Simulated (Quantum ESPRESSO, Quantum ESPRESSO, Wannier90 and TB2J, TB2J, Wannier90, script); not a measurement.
# NaNiO2: a test of exchange couplings that could not be completed

Aim: exchange couplings of NaNiO2 from a Wannier model, and a test of them on the energies of other orders.

Method: PBE with U = 6 eV on Ni, plane waves, collinear spins, in Quantum ESPRESSO, Wannier90 and TB2J.

## 1. The starting structure

Symmetry: C2/m, No. 12, monoclinic system. Conventional cell: a = 5.330 Å, b = 2.860 Å, c = 5.590 Å, α = 90.00°, β = 110.50°, γ = 90.00°. Nearest to Na lie 6 O at 2.29 to 2.34 Å. Nearest to Ni lie 6 O at 1.95 to 2.17 Å. O has 3 Ni at 1.95 to 2.17 Å and 3 Na at 2.29 to 2.34 Å nearest. Farther neighbours and most contacts between anions are not listed.

The cell is taken from the Crystallography Open Database. 

## 2. Self-consistent run

Isotropic couplings come from the two spin channels of a collinear state, so this run has no spin–orbit coupling. It also sets the energy scale for the windows.

Starting order: parallel moments.

Input file scf.in:

```
&control
  calculation = 'scf', prefix = 'w', outdir = './tmp', pseudo_dir = './pseudo'
/
&system
  ibrav = 0, nat = 4, ntyp = 3
  ecutwfc = 100
  occupations = 'smearing', smearing = 'fd', degauss = 0.003675
  nbnd = 25
  nspin = 2
  starting_magnetization(2) = 0.167
/
&electrons
  conv_thr = 1e-09, mixing_beta = 0.4, mixing_mode = 'plain', electron_maxstep = 100
/
CELL_PARAMETERS angstrom
 2.66500000 -1.43000000 0.00000000
 2.66500000 1.43000000 0.00000000
 -1.95765926 0.00000000 5.23599754
ATOMIC_SPECIES
 Na 1.0 Na.upf
 Ni 1.0 Ni.upf
 O 1.0 O.upf
ATOMIC_POSITIONS crystal
 Na 0.50000000 0.50000000 0.50000000
 Ni 0.00000000 0.00000000 0.00000000
 O 0.27800000 0.27800000 0.79500000
 O 0.72200000 0.72200000 0.20500000
K_POINTS automatic
 6 6 3 0 0 0
HUBBARD ortho-atomic
 U Ni-3d 6.0
```

Launch:

```
$ OMP_NUM_THREADS=1 mpirun -n 4 pw.x -nk 4 -in scf.in > scf.out
```

Numbers of over 12 decimals in the logs are rounded to 6 here.

Output:

```text
[excerpt: banner, timings and solver notes left out]
Program PWSCF v.7.5 starts
     bravais-lattice index     =            0
     lattice parameter (alat)  =       5.7153  a.u.
     unit-cell volume          =     269.3142 (a.u.)^3
     number of atoms/cell      =            4
     number of atomic types    =            3
     number of electrons       =        39.00
     number of Kohn-Sham states=           25
     kinetic-energy cutoff     =     100.0000  Ry
     charge density cutoff     =     400.0000  Ry
     scf convergence threshold =      1.0E-09
     mixing beta               =       0.4000
     number of iterations used =            8  plain     mixing
     Exchange-correlation= PBE
                           (   1   4   3   4   0   0   0)
     Hubbard projectors: ortho-atomic
     Hubbard parameters of DFT+U (Dudarev formulation) in eV:
     U(Ni-3d) =  6.0000
     Internal variables: lda_plus_u =T, lda_plus_u_kind = 0
     Internal variables: orbital_resolved =F, hub_pot_fix =F, apply_U = F
     celldm(1)=   5.715328  celldm(2)=   0.000000  celldm(3)=   0.000000
     celldm(4)=   0.000000  celldm(5)=   0.000000  celldm(6)=   0.000000
     crystal axes: (cart. coord. in units of alat)
               a(1) = (   0.881160  -0.472818   0.000000 )
               a(2) = (   0.881160   0.472818   0.000000 )
               a(3) = (  -0.647284   0.000000   1.731239 )
     reciprocal axes: (cart. coord. in units 2 pi/alat)
               b(1) = (  0.567434 -1.057490  0.212155 )
               b(2) = (  0.567434  1.057490  0.212155 )
               b(3) = ( -0.000000  0.000000  0.577621 )
     PseudoPot. # 1 for Na read from file:
     ./pseudo/Na.upf
     Pseudo is Norm-conserving, Zval =  9.0
     Generated using ONCVPSP code by D. R. Hamann
     PseudoPot. # 2 for Ni read from file:
     ./pseudo/Ni.upf
     Pseudo is Norm-conserving + core correction, Zval = 18.0
     Generated using ONCVPSP code by D. R. Hamann
     PseudoPot. # 3 for O  read from file:
     ./pseudo/O.upf
     Pseudo is Norm-conserving + core correction, Zval =  6.0
     Generated using ONCVPSP code by D. R. Hamann
     atomic species   valence    mass     pseudopotential
     Na                9.00     1.00000     Na( 1.00)
     Ni               18.00     1.00000     Ni( 1.00)
     O                 6.00     1.00000     O ( 1.00)
[... cut ...]
    -7.9838  -7.9244   3.3347   3.4558   4.0468   5.3443   5.6243   6.1826
     6.6213   6.8775   6.9288  11.7237  12.1357  19.3140  19.5456  20.7096
    21.2602
          k =-0.0000-0.7050 0.1925 (  4547 PWs)   bands (ev):
   -93.8390 -54.3047 -54.2735 -53.8375 -40.8419 -12.9752 -12.9158 -12.7654
    -7.9889  -7.9189   3.3452   3.4303   4.0859   5.3526   5.6749   6.0220
     6.6755   6.8195   7.0045  11.6946  12.1675  19.1901  19.3739  20.7570
    21.7236
          k =-0.5674 0.0000-0.2122 (  4548 PWs)   bands (ev):
   -93.8399 -54.2861 -54.2771 -53.8417 -40.8520 -13.0277 -12.7914 -12.7776
    -8.2032  -8.0490   2.3138   4.3203   4.4688   5.0166   6.1056   6.1968
     6.7325   6.7944   7.4537  12.0078  12.2609  17.2562  19.0486  19.6354
    21.2148
          k =-0.5674 0.0000-0.0196 (  4580 PWs)   bands (ev):
   -93.8399 -54.2861 -54.2771 -53.8417 -40.8519 -13.0285 -12.7905 -12.7776
    -8.1702  -8.0888   2.4335   4.2622   4.5143   5.0177   6.1044   6.2859
     6.5879   6.7966   7.2602  11.9989  12.1918  17.9792  19.2251  19.5769
    21.0247
     the Fermi energy is     8.9287 ev
!    total energy              =    -493.00531971 Ry
     estimated scf accuracy    <          8.2E-10 Ry
     smearing contrib. (-TS)   =      -0.00030283 Ry
     internal energy E=F+TS    =    -493.00501688 Ry
     The total energy is F=E-TS. E is the sum of the following terms:
     one-electron contribution =    -307.56631675 Ry
     hartree contribution      =     172.66094801 Ry
     xc contribution           =     -73.35562150 Ry
     ewald contribution        =    -284.86759719 Ry
     Hubbard energy            =       0.12357055 Ry
     total magnetization       =     1.00 Bohr mag/cell
     absolute magnetization    =     1.69 Bohr mag/cell
     convergence has been achieved in  19 iterations
     XML data file, charge density, pseudopotentials, collected wavefunctions
     Called by init_run:
     Called by electrons:
     Called by c_bands:
     Called by *egterg:
     Called by h_psi:
                                        0.00s GPU  (    1013 calls)
     General routines
     Parallel routines
     Hubbard U routines
=------------------------------------------------------------------------------=
   JOB DONE.
=------------------------------------------------------------------------------=
=------------------------------------------------------------------------------=
   JOB DONE.
=------------------------------------------------------------------------------=
```

It took 59 s on 4 MPI ranks of Arm Neoverse V1, shared host.

Read from the output:

| Quantity | Value |
| --- | --- |
| Fermi energy | 8.929 eV |
| magnetization | 1 μB |
| absolute magnetization | 1.69 μB |

Spin moment in the sphere by atom:

```
atom  spin moment in the sphere (μB)
 Na1                            0.00
 Ni2                            1.25
  O3                           -0.14
  O4                           -0.14
```

The run ends ferromagnetic, in the typed pattern.

## 3. States on the Wannier mesh

This interface needs every point of a uniform mesh, without symmetry, and many empty states for the outer window.

Input file nscf.in:

```
&control
  calculation = 'nscf', prefix = 'w', outdir = './tmp', pseudo_dir = './pseudo', verbosity = 'low'
/
&system
  ibrav = 0, nat = 4, ntyp = 3
  ecutwfc = 100
  occupations = 'smearing', smearing = 'fd', degauss = 0.003675
  nbnd = 31
  nspin = 2
  starting_magnetization(2) = 0.167
  nosym = .true., noinv = .true.
/
&electrons
  conv_thr = 1e-09, mixing_beta = 0.4, mixing_mode = 'plain', electron_maxstep = 100, diago_full_acc = .true.
/
CELL_PARAMETERS angstrom
 2.66500000 -1.43000000 0.00000000
 2.66500000 1.43000000 0.00000000
 -1.95765926 0.00000000 5.23599754
ATOMIC_SPECIES
 Na 1.0 Na.upf
 Ni 1.0 Ni.upf
 O 1.0 O.upf
ATOMIC_POSITIONS crystal
 Na 0.50000000 0.50000000 0.50000000
 Ni 0.00000000 0.00000000 0.00000000
 O 0.27800000 0.27800000 0.79500000
 O 0.72200000 0.72200000 0.20500000
K_POINTS crystal
108
 0.0000000000 0.0000000000 0.0000000000 0.00925926
 0.0000000000 0.0000000000 0.3333333333 0.00925926
 0.0000000000 0.0000000000 0.6666666667 0.00925926
 ... (the rest of the uniform mesh)
HUBBARD ortho-atomic
 U Ni-3d 6.0
```

Launch:

```
$ OMP_NUM_THREADS=1 mpirun -n 4 pw.x -nk 4 -in nscf.in > nscf.out
```

Output:

```text
[excerpt: banner, timings and solver notes left out]
[banner, memory and clock lines left out]
     bravais-lattice index     =            0
     lattice parameter (alat)  =       5.7153  a.u.
     unit-cell volume          =     269.3142 (a.u.)^3
     number of atoms/cell      =            4
     number of atomic types    =            3
     number of electrons       =        39.00
     number of Kohn-Sham states=           31
     kinetic-energy cutoff     =     100.0000  Ry
     charge density cutoff     =     400.0000  Ry
[...]
0.000  0.000  0.336 -0.000  0.756
     Number of occupied Hubbard levels =    8.2086
     Atomic wfc used for Hubbard projectors are orthogonalized
     Starting wfcs are   23 randomized atomic wfcs +    8 random wfcs
     Band Structure Calculation
     End of band structure calculation
     Number of k-points >= 100: set verbosity='high' to print the bands.
     the Fermi energy is     8.9287 ev
     (compare with:     8.9287 eV, computed in scf)
     XML data file, pseudopotentials, collected wavefunctions
                                        0.00s GPU  (    1670 calls)
     Hubbard U routines
     Hubbard U routines
```

The job ended after 78 s (4 MPI ranks; 5.2 min of CPU time).

## 4. The interface to Wannier90, spin up

Overlaps and projections are written for Wannier90; the same call with spin_component = 'down' serves the other channel.

Input file pw2wan.in:

```
&inputpp
  outdir = './tmp', prefix = 'w', seedname = 'w_up'
  write_mmn = .true., write_amn = .true., spin_component = 'up'
/
```

Launch:

```
$ OMP_NUM_THREADS=1 mpirun -n 4 pw2wannier90.x -in pw2wan.in > pw2wannier90_up.out
```

Output:

```text
[excerpt: banner, timings and solver notes left out]
[banner, memory and clock lines left out]
     Reading nscf_save data
     ./tmp/w.save/
     IMPORTANT: XC functional enforced from input :
     Exchange-correlation= PBE
                           (   1   4   3   4   0   0   0)
     Any further DFT definition will be discarded
     Please, verify this is what you really want
     Reading collected, re-writing distributed wavefunctions
      Spin CASE ( up )
  Wannier mode is: standalone
  -----------------
  *** Reading nnkp
  -----------------
[...]
[... cut ...]
    1.139702    0.000000    0.354904  1  2  1    1.000000
    1.139702    0.000000    0.354904  1  3  1    1.000000
  Reading data about k-point neighbours
  All neighbours are found
  Opening pp-files
  *** Compute  A projections
  Number of local k points =      216
  AMN calculated
  ---------------
  *** Compute  M
  ---------------
  Number of local k points =      216
  MMN calculated
  *** Orbital terms are not computed
  *** SHC terms are not computed
  ----------------
  *** Write bands
  ----------------
  *** Plot info is not printed
  *** Parity info is not printed
  ------------
  *** Stop pp
  ------------
     Internal routines:
     Internal routines:
```

Elapsed: 25 s, on 4 MPI ranks; 1.7 min of CPU time.

## 5. Wannier90, spin up

The subspace is chosen for smoothness across the zone with the frozen states kept; with no localisation steps the functions are the projections of the trial orbitals on that subspace.

Input file w_up.win:

```
num_wann = 14
num_bands = 23
exclude_bands = 1-8
dis_win_max = 27.92
dis_froz_max = 11.93
dis_num_iter = 200
dis_conv_tol = 1e-7
dis_mix_ratio = 0.8
num_iter = 0
conv_tol = 1e-6
conv_window = 4
num_print_cycles = 50
guiding_centres = true
write_hr = true
write_xyz = true
begin projections
f=0.000000,0.000000,0.000000:s;d
f=0.278000,0.278000,0.795000:s;p
f=0.722000,0.722000,0.205000:s;p
end projections
begin unit_cell_cart
ang
 2.66500000 -1.43000000 0.00000000
 2.66500000 1.43000000 0.00000000
 -1.95765926 0.00000000 5.23599754
end unit_cell_cart
begin atoms_frac
Na 0.50000000 0.50000000 0.50000000
Ni 0.00000000 0.00000000 0.00000000
O 0.27800000 0.27800000 0.79500000
O 0.72200000 0.72200000 0.20500000
end atoms_frac
mp_grid = 6 6 3
begin kpoints
 0.0000000000 0.0000000000 0.0000000000
 0.0000000000 0.0000000000 0.3333333333
 0.0000000000 0.0000000000 0.6666666667
 ... (the rest of the uniform mesh)
end kpoints
```

Launch:

```
$ OMP_NUM_THREADS=1 mpirun -n 4 wannier90.x w_up > wannier90_up.out
```

Output:

```text
[excerpt: banners, tables of k-points and intermediate centres left out]
                                    SYSTEM
                                    ------
                              Lattice Vectors (Ang)
                    a_1     2.665000  -1.430000   0.000000
                    a_2     2.665000   1.430000   0.000000
                    a_3    -1.957659   0.000000   5.235998
                   Unit Cell Volume:      39.90825  (Ang^3)
                        Reciprocal-Space Vectors (Ang^-1)
                    b_1     1.178834  -2.196918   0.440748
[...]
 All done: wannier90 exiting
```

This step gave:

```
gauge-invariant spread : 7.372 Å²
diagonal spread        : 0.002598 Å²
off-diagonal spread    : 2.474 Å²
total spread           : 9.848 Å²
```

Interpolated by postw90 (geninterp) along a path through the zone, the model misses the run's bands near the Fermi energy by 1.3 meV r.m.s. (6.5 meV at most).

## 6. Wannier90, spin down

w_dn.win is the same file as w_up.win; the overlaps are those of the other spin channel.

Launch:

```
$ OMP_NUM_THREADS=1 mpirun -n 4 wannier90.x w_dn > wannier90_dn.out
```

Output:

```text
[excerpt: banners, tables of k-points and intermediate centres left out]
                                    SYSTEM
                                    ------
                              Lattice Vectors (Ang)
                    a_1     2.665000  -1.430000   0.000000
                    a_2     2.665000   1.430000   0.000000
                    a_3    -1.957659   0.000000   5.235998
                   Unit Cell Volume:      39.90825  (Ang^3)
                        Reciprocal-Space Vectors (Ang^-1)
                    b_1     1.178834  -2.196918   0.440748
[...]
 All done: wannier90 exiting
```

Numbers from this step:

| Quantity | Value |
| --- | --- |
| gauge-invariant spread | 7.451 Å² |
| diagonal spread | 0.002606 Å² |
| off-diagonal spread | 2.442 Å² |
| total spread | 9.895 Å² |

Interpolated by postw90 (geninterp) along a path through the zone, the model misses the run's bands near the Fermi energy by 2.3 meV r.m.s. (5.8 meV at most).

## 7. Couplings by TB2J

Launch:

```
$ OMP_NUM_THREADS=1 wann2J.py --posfile POSCAR --efermi 8.9287 --kmesh 9 9 5 --elements Ni --prefix_up w_up --prefix_down w_dn --emin -19.6 --nz 60 --rcut 8 --np 1 --output_path TB2J_results > tb2j.out
```

Output:

```text
TB2J version 0.9.22
Copyright (C) 2018-2026  TB2J group.
This software is distributed with the 2-Clause BSD License, without any warranty. For more details, see the LICENSE file delivered with this software.
Reading atomic structure from file ./POSCAR.
Reading Wannier90 hamiltonian: spin up.
Reading Wannier90 hamiltonian: spin down.
Starting to calculate exchange.
Using CPU for calculation.
starting to prepare eigenvalues and eigenvectors for 405 k-points...
Finished preparing eigenvalues and eigenvectors.
starting to prepare eigenvalues and eigenvectors for 405 k-points...
Finished preparing eigenvalues and eigenvectors.
A gap is found at -18.862900, set emin to it.
Green's function Calculation started.
All calculation finished. The results are in TB2J_results directory.
```

The first shells as TB2J gives them (meV; mean, least and largest), not tested:

```
 pair  distance (Å)  pairs     mean    least  largest
Ni-Ni         2.860      2   -0.174   -0.174   -0.174
Ni-Ni         3.024      4    0.821    0.821    0.821
Ni-Ni         5.050      4   0.0262   0.0262   0.0262
Ni-Ni         5.330      2  -0.0126  -0.0126  -0.0126
Ni-Ni         5.474      4   0.0206   0.0206   0.0206
```

(Part 1 of 2 ends here.)

[Logs and program files are shortened in this print: banners, set-up blocks, solver, clock and traceback lines can be left out without a mark of their own.]

[Logs are printed without paths, hosts, clocks, repeated set-up lines and the standing remarks that a program may print on its own settings, such as how far it seeks lower states.]

[Hosts, paths, dates, database ids (printed as entryN), source tags and the programs' standing remarks are cut or masked in the printed files.]

[Where a cell is said to come from a database of computed structures, the database is the Materials Project.]

[Lattice constants of own cells that a recipe calls measured were typed without a cited source.]
